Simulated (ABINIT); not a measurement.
# RbCl (Pm-3m): G0W0 with ABINIT, start to end, part 3 of 3

How does a plane-wave GW calculation on RbCl (Pm-3m) run from the first input to the gap?

ABINIT 10.8.3; LDA and many-body steps on it, plane waves. Known limits of the many-body steps: not at the basis limit; no spin-orbit coupling; coarse k mesh.

So far. Step 4 (Empty states on the mesh, 2×2×2 mesh, 37 bands): On this mesh the gap is 4.523 eV. Step 5 (Screening, 2×2×2 mesh, 33 bands, screening to 87.1 eV): Local fields lower ε∞ by 13 %. On a Γ-centred mesh this coarse the value itself is usually too large, while a short band sum pulls it down.

### 6. Self-energy, 2×2×2 mesh, 33 bands, screening to 87.1 eV

The self-energy is evaluated for the states that the input lists, and the levels follow from it, in one-shot runs by the linearised quasiparticle equation.

This step: G0W0 on LDA, plane waves, norm-conserving pseudopotentials.

Input file run.abi:

```
acell 3*1.0 Angstrom
rprim 
  3.935970510000 0.000000000000 0.000000000000
  0.000000000000 3.935970510000 0.000000000000
  0.000000000000 0.000000000000 3.935970510000
ntypat 2
znucl 37 17
natom 2
typat 1 2
xred 
  0.000000000000 0.000000000000 0.000000000000
  0.500000000000 0.500000000000 0.500000000000
pp_dirpath "pseudos"
pseudos "Rb.upf, Cl.upf"
ecut 24
ngkpt 2 2 2
nshiftk 1
shiftk 0 0 0
kptopt 1
chksymbreak 0
istwfk *1
occopt 1
irdwfk 1
optdriver 4
nband 33
gwcalctyp 0
ecutsigx 24
symsigma 1
nkptgw 2
kptgw 
  0.5000000000 0.5000000000 0.0000000000
  0.0000000000 0.0000000000 0.0000000000
bdgw 
  6 10
  6 11
ecuteps 3.2
irdscr 1
ppmodel 1
indata_prefix "in"
outdata_prefix "out"
tmpdata_prefix "tmp"
```

Launch:

```bash
$ OMP_NUM_THREADS=1 mpirun -n 4 abinit run.abi > log
```

Numbers of over 12 decimals in the logs are rounded to 6 here.

What it wrote:

```text
.Version 10.8.3 of ABINIT. v10.8.2 released Aug 2026.

 Symmetries : space group Pm -3 m (#221); Bravais cP (primitive cubic)
[... echo of the input left out ...]
== DATASET  1 ==================================================================
-   mpi_nproc: 4, omp_nthreads: 1 (-1 if OMP is not activated)

--- !DatasetInfo
iteration_state: {dtset: 1, }
dimensions: {natom: 2, nkpt: 4, mband: 33, nsppol: 1, nspinor: 1, nspden: 1, mpw: 2360, }
cutoff_energies: {ecut:  24.0, pawecutdg:  -1.0, }
electrons: {nelect:   1.60000000E+01, charge:   0.00000000E+00, occopt:   1.00000000E+00, tsmear:   1.00000000E-02, }

 SIGMA: Calculation of the GW corrections

 Based on a program developped by R.W. Godby, V. Olevano, G. Onida, and L. Reining.
 Incorporated in ABINIT by V. Olevano, G.-M. Rignanese, and M. Torrent.
.Using double precision arithmetic ; gwpc =  8

[... cell and pseudopotentials left out ...]
--------------------------------------------------------------------------------

 ==== K-mesh for the wavefunctions ====
 Number of points in the irreducible wedge :     4
[... list of points left out ...]
 Together with 48 symmetry operations and time-reversal symmetry
 yields     8 points in the full Brillouin Zone.

 ==== Q-mesh for screening function ====
 Number of points in the irreducible wedge :     4
[... list of points left out ...]
 Together with 48 symmetry operations and time-reversal symmetry
 yields     8 points in the full Brillouin Zone.

 vcoul_init : cutoff-mode = AUXILIARY_FUNCTION
 q-points for optical limit:   1
     1)      0.000010    0.000020    0.000030
 setmesh: FFT mesh size selected  =    36x   36x   36
          total number of points  =        46656

 Number of electrons calculated from density =   16.0000; Expected =   16.0000
 average of density, n =  0.038884
 r_s =    1.8311
 omega_plasma =   19.0213 [eV]

 === KS Band Gaps ===
  >>>> For spin  1
   Minimum direct gap =   4.6201 [eV], located at k-point      :   0.0000  0.0000  0.0000
   Fundamental gap    =   4.5235 [eV], Top of valence bands at :   0.5000  0.5000  0.0000
                                       Bottom of conduction at :   0.0000  0.0000  0.0000
 SIGMA fundamental parameters:
 PLASMON POLE MODEL  1
 number of plane-waves for SigmaX                 2325
 number of plane-waves for SigmaC and W             93
 number of plane-waves for wavefunctions          2325
 number of bands                                    33
 number of independent spin polarizations            1
 number of spinorial components                      1
 number of k-points in IBZ                           4
 number of q-points in IBZ                           4
 number of symmetry operations                      48
 number of k-points in BZ                            8
 number of q-points in BZ                            8
 number of frequencies for dSigma/dE                 9
 frequency step for dSigma/dE [eV]                0.25
 number of omega for Sigma on real axis              0
 max omega for Sigma on real axis  [eV]           0.00
 zcut for avoiding poles [eV]                     0.10

 EPSILON^-1 parameters (SCR file):
 dimension of the eps^-1 matrix on file             93
 dimension of the eps^-1 matrix used                93
 number of plane-waves for wavefunctions          2325
 number of bands                                    33
 number of q-points in IBZ                           4
 number of frequencies                               2
 number of real frequencies                          1
 number of imag frequencies                          1

 matrix elements of self-energy operator (all in [eV])

 Perturbative Calculation

--- !SelfEnergy_ee
iteration_state: {dtset: 1, }
kpoint     : [   0.500,    0.500,    0.000, ]
spin       : 1
KS_gap     :    5.838
QP_gap     :    8.758
Delta_QP_KS:    2.920
data: !SigmaeeData |
     Band     E0 <VxcDFT>   SigX SigC(E0)      Z dSigC/dE  Sig(E)    E-E0       E
        6  -1.325 -13.412 -17.767   2.865   0.807  -0.239 -14.615  -1.203  -2.528
        7  -1.325 -13.412 -17.767   2.865   0.807  -0.239 -14.615  -1.203  -2.528
        8  -0.461 -14.135 -18.527   2.953   0.806  -0.241 -15.295  -1.159  -1.620
        9   5.377  -8.187  -3.322  -2.819   0.861  -0.162  -6.426   1.761   7.137
       10   6.177  -8.822  -3.834  -2.773   0.861  -0.162  -6.916   1.906   8.084

--- !SelfEnergy_ee
iteration_state: {dtset: 1, }
kpoint     : [   0.000,    0.000,    0.000, ]
spin       : 1
KS_gap     :    4.620
QP_gap     :    7.353
Delta_QP_KS:    2.733
data: !SigmaeeData |
     Band     E0 <VxcDFT>   SigX SigC(E0)      Z dSigC/dE  Sig(E)    E-E0       E
        6  -0.557 -14.071 -18.435   2.931   0.806  -0.240 -15.226  -1.155  -1.712
        7  -0.557 -14.071 -18.435   2.931   0.806  -0.240 -15.226  -1.155  -1.712
        8  -0.557 -14.071 -18.435   2.931   0.806  -0.240 -15.226  -1.155  -1.712
        9   4.063  -8.425  -3.597  -2.992   0.859  -0.164  -6.848   1.578   5.640
       10   5.467  -8.181  -3.334  -2.728   0.861  -0.161  -6.356   1.826   7.293
       11   5.467  -8.181  -3.334  -2.728   0.861  -0.161  -6.356   1.826   7.293

== END DATASET(S) ==============================================================
================================================================================

 -outvars: echo values of variables after computation  --------
           etotal      0.0000000000E+00
            nband          33
             nkpt           4
          spgroup         221
 [... the other variables as echoed above ...]

 Calculation completed.
```

The job ended after 6.4 s (4 MPI ranks of AMD EPYC 7571, shared host; peak memory 0.4 GiB).

This step gave:

* G0W0 gap on the points computed: 7.26 eV
* starting gap on the mesh: 4.523 eV
* k of the valence top: 0.5, 0.5, 0
* k of the conduction bottom: 0, 0, 0
* Z at the valence top: 0.806
* Z at the conduction bottom: 0.859
* least direct G0W0 gap on the computed points: 7.352 eV

The gap on the mesh goes from 4.52 eV to 7.26 eV, a correction of +2.74 eV.

Limits: finite bands, cutoff and mesh; no spin-orbit coupling; coarse k mesh. v1 is the top filled band, c1 the lowest empty one. Levels before and after the correction, in eV, zero at the valence-band top of each column:

```csv
,conduction bottom,valence top
Kohn-Sham,4.52,0.00
G0W0,7.26,0.00
```

```csv
,level,energy (eV)
Kohn-Sham,(0.5 0.5 0) v3-v2,-0.864
Kohn-Sham,(0.5 0.5 0) v1,0.000
Kohn-Sham,(0.5 0.5 0) c1,5.837
Kohn-Sham,(0.5 0.5 0) c2,6.638
Kohn-Sham,Γ v3-v1,-0.097
Kohn-Sham,Γ c1,4.523
Kohn-Sham,Γ c2-c3,5.927
G0W0,(0.5 0.5 0) v3-v2,-0.908
G0W0,(0.5 0.5 0) v1,0.000
G0W0,(0.5 0.5 0) c1,8.757
G0W0,(0.5 0.5 0) c2,9.704
G0W0,Γ v3-v1,-0.092
G0W0,Γ c1,7.260
G0W0,Γ c2-c3,8.913
```

### 7. Where the time went

Times are wall times on 4 MPI ranks of AMD EPYC 7571, shared host, good to a factor of about two.

```csv
step,time,share,memory (GiB)
ground state,18 s,27 %,0.3
bands along the symmetry lines,25 s,38 %,0.29
empty states on the mesh,11 s,16 %,0.27
screening,6.3 s,9 %,0.36
self-energy,6.4 s,10 %,0.4
```

### 8. Results

| Item | Value |
| --- | --- |
| LDA gap | 4.52 eV, indirect |
| G0W0 gap on the mesh | 7.26 eV |
| GW settings | 2×2×2 mesh, 33 bands, screening to 87.1 eV, Godby-Needs plasmon pole |
| known limits | not at the basis limit; no spin-orbit coupling; coarse k mesh |

In words: G0W0 moves the gap on the mesh from 4.52 eV to 7.26 eV (+2.74 eV), with Z of 0.81 and 0.86 at the edges. Local fields lower the RPA ε∞ on this mesh from 3.62 to 3.13; a Γ-centred mesh this coarse tends to raise both, most where the direct gap is narrow, while a short band sum lowers them. Only 2 of the mesh's irreducible points were corrected, so a valley elsewhere could overtake. Bands and cutoff are finite, so the gap is not at the basis limit. The miss can reach some tenths of an eV and take either sign; the mesh is an error of its own. In the G0W0 run levels were corrected at 2 k points alone, so a gap called «on the mesh» is the least over those, and an edge elsewhere would be missed. The 2×2×2 mesh is coarse for this cell, which bears on the long-range parts of exchange and screening. The many-body steps are scalar-relativistic: spin-orbit coupling is not in them.

[Paths, hosts, dates, memory and timing lines, banners, echoed tables and standing remarks are left out of the program output.]

[Logs are printed without paths, hosts, clocks, repeated set-up lines and the standing remarks that a program may print on its own settings, such as how far it seeks lower states.]

[Runs of the session that timed out or met a known fault of the program may be left out.]

[Hosts, paths, dates, database ids (printed as entryN), source tags and the programs' standing remarks are cut or masked in the printed files.]

[G0W0 gaps are taken among the corrected bands and points alone; a level outside them can change the order at an edge.]

[Where the unnamed code stands beside ABINIT at settings called matched, ABINIT's density can come from a denser mesh and the files from another edition; pairs whose starting gaps differed by over 0.03 eV were left out, so agreement reads better than it is.]
